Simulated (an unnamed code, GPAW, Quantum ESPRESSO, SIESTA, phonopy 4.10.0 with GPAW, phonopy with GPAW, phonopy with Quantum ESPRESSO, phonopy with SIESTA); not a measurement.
# TiO2 (Rutile): zone-centre modes from displaced atoms, part 2 of 3

Wanted: relaxed cell and Γ modes of TiO2 (Rutile), from more than one program.

Quantum ESPRESSO 7.5; DFT LDA, scalar-relativistic, plane waves, JTH PAW pseudopotentials (first level; the others are named where they enter).

So far, highest optical zone-centre mode (no LO-TO term) (cm⁻¹): step 5 (from forces to phonons, Quantum ESPRESSO LDA (own cell)) 818.

## (7) Forces on displaced atoms, GPAW LDA (own cell)

Level of this step: DFT LDA, scalar-relativistic, plane waves, GPAW PAW setups (GPAW).

File forces.py:

```python
import os
import numpy as np
from ase.io import read, write
from gpaw import GPAW, PW, FermiDirac
from glob import glob
from ase.parallel import parprint, world

def calculator(label):
    return GPAW(mode=PW(650), xc='LDA', kpts={'size': (6, 6, 8), 'gamma': True}, occupations=FermiDirac(0.01),
                convergence={'forces': 1e-4, 'density': 1e-7}, maxiter=200, txt=label + '.txt')

forces = []
for name in sorted(glob('POSCAR-*')):
    atoms = read(name, format='vasp')
    atoms.calc = calculator(name.replace('POSCAR', 'disp'))
    forces.append(atoms.get_forces())
    parprint(name, 'energy', round(atoms.get_potential_energy(), 6), 'eV  largest force', round(float(abs(forces[-1]).max()), 5), 'eV/A', flush=True)
if world.rank == 0:
    np.save('forces.npy', np.array(forces))
```

File POSCAR:

```
Ti O 
 1.0000000000000000
     4.5555775999999994    0.0000000000000000    0.0000000000000000
     0.0000000000000000    4.5555775999999994    0.0000000000000000
     0.0000000000000000    0.0000000000000000    2.9239305999999998
 Ti  O  
   2   4
Direct
  0.0000000000000000  0.0000000000000000  0.0000000000000000
  0.5000000000000000  0.5000000000000000  0.5000000000000000
  0.3039519000000000  0.3039519000000000  0.0000000000000000
  0.1960481000000000  0.8039519000000001  0.5000000000000000
  0.6960480999999999  0.6960480999999999  0.0000000000000000
  0.8039519000000001  0.1960481000000000  0.5000000000000000
```

File displace.py:

```python
import phonopy
from phonopy.interface.calculator import read_crystal_structure, write_supercells_with_displacements

cell, info = read_crystal_structure('POSCAR', interface_mode='vasp')
ph = phonopy.Phonopy(cell, supercell_matrix=[1, 1, 1], primitive_matrix='P')
ph.generate_displacements(distance=0.02)
write_supercells_with_displacements('vasp', ph.supercell, ph.supercells_with_displacements)
ph.save('phonopy_disp.yaml')
print(len(ph.supercells_with_displacements), 'displaced supercells of', len(ph.supercell), 'atoms')
```

The run is started by

```
$ python displace.py
$ mpirun -n 4 gpaw python forces.py
```

The log of the run:

```text
POSCAR-001 energy -57.421504 eV  largest force 0.28334 eV/A
POSCAR-002 energy -57.421723 eV  largest force 0.20491 eV/A
POSCAR-003 energy -57.4218 eV  largest force 0.20115 eV/A
```

Numbers from this step:

```
net force left over, by displaced cell : 0, 8.00e-5, 8.00e-5 eV/Å
```

The largest force components lie between 0.20 and 0.28 eV/Å. The forces are taken at 650 eV, well under the cutoff of the relaxation, so they carry a larger basis error.

## (8) From forces to phonons, GPAW LDA (own cell)

File phonons.py:

```python
import numpy as np
import phonopy

ph = phonopy.load('phonopy_disp.yaml', produce_fc=False, is_nac=False)
f = np.load('forces.npy')
ph.forces = f - f.mean(axis=1, keepdims=True)
ph.produce_force_constants()
ph.symmetrize_force_constants()
ph.run_qpoints([[0, 0, 0]])
print('THz', np.round(ph.qpoints.frequencies[0], 3))
ph.set_irreps([0, 0, 0], degeneracy_tolerance=0.05)
ph.show_irreps()
```

The run is started by

```
$ python phonons.py
```

The log of the run:

```text
THz [-0.    -0.     0.     2.918  3.725  3.878  3.878  3.996 11.423 11.423
 11.713 12.514 13.848 13.848 14.548 14.548 18.226 24.475]

-------------------------------
  Irreducible representations
-------------------------------
q-point: [0. 0. 0.]
Point group: 4/mmm
Point group at q-point: 4/mmm

Original rotation matrices:

     1         2         3         4         5         6
 --------  --------  --------  --------  --------  --------
  1  0  0  -1  0  0   0 -1  0   0  1  0  -1  0  0   1  0  0
  0  1  0   0 -1  0   1  0  0  -1  0  0   0 -1  0   0  1  0
  0  0  1   0  0 -1   0  0  1   0  0 -1   0  0  1   0  0 -1

     7         8         9        10        11        12
 --------  --------  --------  --------  --------  --------
  0  1  0   0 -1  0   1  0  0  -1  0  0   0 -1  0   0  1  0
 -1  0  0   1  0  0   0 -1  0   0  1  0  -1  0  0   1  0  0
  0  0  1   0  0 -1   0  0 -1   0  0  1   0  0 -1   0  0  1

    13        14        15        16
 --------  --------  --------  --------
 -1  0  0   1  0  0   0  1  0   0 -1  0
  0  1  0   0 -1  0   1  0  0  -1  0  0
  0  0 -1   0  0  1   0  0 -1   0  0  1

Transformation matrix:

 1.000  0.000  0.000
 0.000  1.000  0.000
 0.000  0.000  1.000

Rotation matrices after transformation matrix:

     E         i        C4        S4        C2        sgh
 --------  --------  --------  --------  --------  --------
  1  0  0  -1  0  0   0 -1  0   0  1  0  -1  0  0   1  0  0
  0  1  0   0 -1  0   1  0  0  -1  0  0   0 -1  0   0  1  0
  0  0  1   0  0 -1   0  0  1   0  0 -1   0  0  1   0  0 -1

    C4        S4        C2'       sgv      C2''       sgd
 --------  --------  --------  --------  --------  --------
  0  1  0   0 -1  0   1  0  0  -1  0  0   0 -1  0   0  1  0
 -1  0  0   1  0  0   0 -1  0   0  1  0  -1  0  0   1  0  0
  0  0  1   0  0 -1   0  0 -1   0  0  1   0  0 -1   0  0  1

    C2'       sgv      C2''       sgd
 --------  --------  --------  --------
 -1  0  0   1  0  0   0  1  0   0 -1  0
  0  1  0   0 -1  0   1  0  0  -1  0  0
  0  0 -1   0  0  1   0  0 -1   0  0  1

Character table:

  1 (  -0.000): Not found. Try adjusting tolerance value in IRREPS.
    ( 3,   0.0) ( 3, 180.0) ( 1,   0.0) ( 1, 180.0) ( 1, 180.0) ( 1,   0.0)
    ( 1,   0.0) ( 1, 180.0) ( 1, 180.0) ( 1,   0.0) ( 1, 180.0) ( 1,   0.0)
    ( 1, 180.0) ( 1,   0.0) ( 1, 180.0) ( 1,   0.0)

  4 (   2.918): B1u
    ( 1,   0.0) ( 1, 180.0) ( 1, 180.0) ( 1,   0.0) ( 1,   0.0) ( 1, 180.0)
    ( 1, 180.0) ( 1,   0.0) ( 1,   0.0) ( 1, 180.0) ( 1, 180.0) ( 1,   0.0)
    ( 1,   0.0) ( 1, 180.0) ( 1, 180.0) ( 1,   0.0)

  5 (   3.725): A2u
    ( 1,   0.0) ( 1, 180.0) ( 1,   0.0) ( 1, 180.0) ( 1,   0.0) ( 1, 180.0)
    ( 1,   0.0) ( 1, 180.0) ( 1, 180.0) ( 1,   0.0) ( 1, 180.0) ( 1,   0.0)
    ( 1, 180.0) ( 1,   0.0) ( 1, 180.0) ( 1,   0.0)

  6 (   3.878): Eu
    ( 2,   0.0) ( 2, 180.0) ( 0,   0.0) ( 0,   0.0) ( 2, 180.0) ( 2,   0.0)
    ( 0,   0.0) ( 0,   0.0) ( 0,   0.0) ( 0,   0.0) ( 0,   0.0) ( 0,   0.0)
    ( 0,   0.0) ( 0,   0.0) ( 0,   0.0) ( 0,   0.0)

  8 (   3.996): B1g
    ( 1,   0.0) ( 1,   0.0) ( 1, 180.0) ( 1, 180.0) ( 1,   0.0) ( 1,   0.0)
    ( 1, 180.0) ( 1, 180.0) ( 1,   0.0) ( 1,   0.0) ( 1, 180.0) ( 1, 180.0)
    ( 1,   0.0) ( 1,   0.0) ( 1, 180.0) ( 1, 180.0)

  9 (  11.423): Eu
    ( 2,   0.0) ( 2, 180.0) ( 0,   0.0) ( 0,   0.0) ( 2, 180.0) ( 2,   0.0)
    ( 0,   0.0) ( 0,   0.0) ( 0,   0.0) ( 0,   0.0) ( 0,   0.0) ( 0,   0.0)
    ( 0,   0.0) ( 0,   0.0) ( 0,   0.0) ( 0,   0.0)

 11 (  11.713): B1u
    ( 1,   0.0) ( 1, 180.0) ( 1, 180.0) ( 1,   0.0) ( 1,   0.0) ( 1, 180.0)
    ( 1, 180.0) ( 1,   0.0) ( 1,   0.0) ( 1, 180.0) ( 1, 180.0) ( 1,   0.0)
    ( 1,   0.0) ( 1, 180.0) ( 1, 180.0) ( 1,   0.0)

 12 (  12.514): A2g
    ( 1,   0.0) ( 1,   0.0) ( 1,   0.0) ( 1,   0.0) ( 1,   0.0) ( 1,   0.0)
    ( 1,   0.0) ( 1,   0.0) ( 1, 180.0) ( 1, 180.0) ( 1, 180.0) ( 1, 180.0)
    ( 1, 180.0) ( 1, 180.0) ( 1, 180.0) ( 1, 180.0)

 13 (  13.848): Eg
    ( 2,   0.0) ( 2,   0.0) ( 0,   0.0) ( 0,   0.0) ( 2, 180.0) ( 2, 180.0)
    ( 0,   0.0) ( 0,   0.0) ( 0,   0.0) ( 0,   0.0) ( 0,   0.0) ( 0,   0.0)
    ( 0,   0.0) ( 0,   0.0) ( 0,   0.0) ( 0,   0.0)

 15 (  14.548): Eu
    ( 2,   0.0) ( 2, 180.0) ( 0,   0.0) ( 0,   0.0) ( 2, 180.0) ( 2,   0.0)
    ( 0,   0.0) ( 0,   0.0) ( 0,   0.0) ( 0,   0.0) ( 0,   0.0) ( 0,   0.0)
    ( 0,   0.0) ( 0,   0.0) ( 0,   0.0) ( 0,   0.0)

 17 (  18.226): A1g
    ( 1,   0.0) ( 1,   0.0) ( 1,   0.0) ( 1,   0.0) ( 1,   0.0) ( 1,   0.0)
    ( 1,   0.0) ( 1,   0.0) ( 1,   0.0) ( 1,   0.0) ( 1,   0.0) ( 1,   0.0)
    ( 1,   0.0) ( 1,   0.0) ( 1,   0.0) ( 1,   0.0)

 18 (  24.475): B2g
    ( 1,   0.0) ( 1,   0.0) ( 1, 180.0) ( 1, 180.0) ( 1,   0.0) ( 1,   0.0)
    ( 1, 180.0) ( 1, 180.0) ( 1, 180.0) ( 1, 180.0) ( 1,   0.0) ( 1,   0.0)
    ( 1, 180.0) ( 1, 180.0) ( 1,   0.0) ( 1,   0.0)
```

Worked out from the results:

```yaml
highest_optical_zone_centre_mode_no_lo_to_term: 816.4 cm⁻¹
lowest_optical_zone_centre_mode: 97.32 cm⁻¹
```

No LO-TO term; unit eigenvectors of the mass-weighted matrix. The modes at Γ (shares of kinetic energy by element, %):

```csv
mode,frequency (cm⁻¹),Ti %,O %
1,0.0,60,40
2,0.0,60,40
3,0.0,60,40
4,97.3,99,1
5,124.3,40,60
6,129.3,43,57
7,129.3,43,57
8,133.3,0,100
9,381.0,50,50
10,381.0,50,50
11,390.7,1,99
12,417.4,0,100
13,461.9,0,100
14,461.9,0,100
15,485.3,47,53
16,485.3,47,53
17,607.9,0,100
18,816.4,0,100
```

The highest optical mode goes from 818.1 cm⁻¹ in the first level to 816.4 cm⁻¹, in a cell 0.5 % larger.

## (9) The two compared: Quantum ESPRESSO LDA JTH PAW 50 (own cell) and GPAW LDA 650 (own cell)

Modes are matched by rank at each shared wavevector, so modes of unlike symmetry can be paired where their order differs.

Numbers from this step:

```yaml
root_mean_square_difference: 4.06 cm⁻¹
largest_difference: 8.8 cm⁻¹
```

The 12 of 15 modes that differ most. Frequencies side by side:

```csv
q (reciprocal lattice),mode,Quantum ESPRESSO LDA JTH PAW 50 (own cell) (cm⁻¹),GPAW LDA 650 (own cell) (cm⁻¹)
0 0 0,4,102.1,97.32
0 0 0,5,133.1,124.3
0 0 0,6,135.4,129.3
0 0 0,7,137.3,129.3
0 0 0,8,137.3,133.3
0 0 0,11,392.1,390.7
0 0 0,13,464.1,461.9
0 0 0,14,464.1,461.9
0 0 0,15,486.4,485.3
0 0 0,16,486.4,485.3
0 0 0,17,611.1,607.9
0 0 0,18,818.1,816.4
```

The largest difference on the solved modes is 8.8 cm⁻¹, 1.1 % of the first level's highest frequency, between 133 and 124 cm⁻¹ as paired by rank.

## (10) Relaxing the cell, SIESTA LDA DZP

A level has its own equilibrium cell, which is sought here; levels that aren't relaxed below take the first one's cell. Strictly confined atomic orbitals (DZP) keep the basis small; forces then carry an error of the basis and a ripple from the real-space grid.

This step: DFT LDA, numerical atomic orbitals (DZP), PseudoDojo norm-conserving pseudopotentials converted to PSML (SIESTA 5.4.2).

File relax.py:

```python
import os
import numpy as np
from ase.io import read, write
from ase.units import Rydberg
from ase.calculators.siesta import Siesta
from ase.calculators.siesta.parameters import Species
from ase.constraints import FixSymmetry
from ase.optimize import BFGS
from ase.filters import FrechetCellFilter

def calculator(label):
    return Siesta(label='siesta', directory=label, command='mpirun -n 4 siesta < PREFIX.fdf > PREFIX.out', xc='PW92', basis_set='DZP',
                  energy_shift=0.005 * Rydberg, mesh_cutoff=800 * Rydberg, spin='non-polarized', pseudo_path=os.path.abspath('pseudo'), symlink_pseudos=True,
                  species=[Species(symbol=e, basis_set='DZP', pseudopotential=e + '.psml') for e in ['Ti', 'O']],
                  fdf_arguments={'kgrid.MonkhorstPack': ['6 0 0 0.0', '0 6 0 0.0', '0 0 8 0.0'], 'SCF.DM.Tolerance': 1e-6, 'MaxSCFIterations': 200, 'SCF.MustConverge': True,
                                 'ElectronicTemperature': '0.01 eV', 'SCF.Mixer.Weight': 0.2, 'SCF.Mixer.History': 8, 'Diag.ParallelOverK': True,
                                 'Grid.CellSampling': ['0.5 0.5 0.0', '0.5 0.0 0.5', '0.0 0.5 0.5']})

atoms = read('POSCAR')
atoms.set_constraint(FixSymmetry(atoms, symprec=1e-3))
atoms.calc = calculator('relax')
opt = BFGS(FrechetCellFilter(atoms), trajectory='relax.traj')
if not opt.run(fmax=0.002, steps=80):
    raise RuntimeError('relaxation not converged')
print('cell', atoms.cell.cellpar().round(4), 'volume per atom', round(atoms.get_volume() / len(atoms), 4))
```

File POSCAR:

```
Ti O 
 1.0000000000000000
     4.5479751000000004    0.0000000000000000    0.0000000000000000
     0.0000000000000000    4.5479751000000004    0.0000000000000000
     0.0000000000000000    0.0000000000000000    2.9200385999999994
 Ti  O  
   2   4
Direct
  0.0000000000000000  0.0000000000000000  0.0000000000000000
  0.5000000000000000  0.5000000000000000  0.5000000000000000
  0.3039245000000000  0.3039245000000000  0.0000000000000000
  0.1960755000000000  0.8039245000000000  0.5000000000000000
  0.6960755000000000  0.6960755000000000  0.0000000000000000
  0.8039245000000000  0.1960755000000000  0.5000000000000000
```

The run is started by

```
$ python relax.py
```

The log of the run:

```text
[clock times left out]
Step          Energy          fmax
BFGS:    0    -5034.468292        0.170825
BFGS:    1    -5034.469079        0.146154
BFGS:    2    -5034.470949        0.045975
[...]
BFGS:    8    -5034.471351        0.003103
BFGS:    9    -5034.471353        0.001812
cell [ 4.5568  4.5568  2.9302 90.     90.     90.    ] volume per atom 10.1405
```

The steps of the relaxation:

```csv
step,energy less that of the first step (eV),largest force (eV/Å),volume (Å³)
1,0.0000,0.0437,60.40
2,-0.0008,0.0238,60.45
3,-0.0027,0.0459,60.73
4,-0.0028,0.0426,60.79
5,-0.0030,0.0156,60.86
6,-0.0031,0.0032,60.86
7,-0.0031,0.0004,60.85
8,-0.0031,0.0005,60.85
9,-0.0031,0.0007,60.84
10,-0.0031,0.0005,60.84
```

```csv
"conventional cell, symmetrised",before,after,change
a (Å),4.548,4.557,+0.2 %
b (Å),4.548,4.557,+0.2 %
c (Å),2.920,2.930,+0.3 %
volume (Å³/atom),10.07,10.14,+0.7 %
```

Final coordinates:

```cif
data_structure
_symmetry_space_group_name_H-M 'P 1'
_symmetry_Int_Tables_number 1
_cell_length_a 4.5568
_cell_length_b 4.5568
_cell_length_c 2.9302
_cell_angle_alpha 90.000
_cell_angle_beta 90.000
_cell_angle_gamma 90.000
_cell_volume 60.84
loop_
_atom_site_label
_atom_site_type_symbol
_atom_site_fract_x
_atom_site_fract_y
_atom_site_fract_z
_atom_site_occupancy
Ti1 Ti 0.00000 0.00000 0.00000 1
Ti2 Ti 0.50000 0.50000 0.50000 1
O3 O 0.30391 0.30391 0.00000 1
O4 O 0.19609 0.80391 0.50000 1
O5 O 0.69609 0.69609 0.00000 1
O6 O 0.80391 0.19609 0.50000 1
```

Numbers from this step:

| Property | Result |
| --- | --- |
| volume per atom | 10.14 Å³ |

Its volume is 0.7 % above that of the first level.

(Part 2 of 3 ends here.)

[Host names and launcher messages were left out of these logs when they were recorded.]

[Logs are printed without paths, hosts, clocks, repeated set-up lines and the standing remarks that a program may print on its own settings, such as how far it seeks lower states.]

[Hosts, paths, dates, database ids (printed as entryN), source tags and the programs' standing remarks are cut or masked in the printed files.]
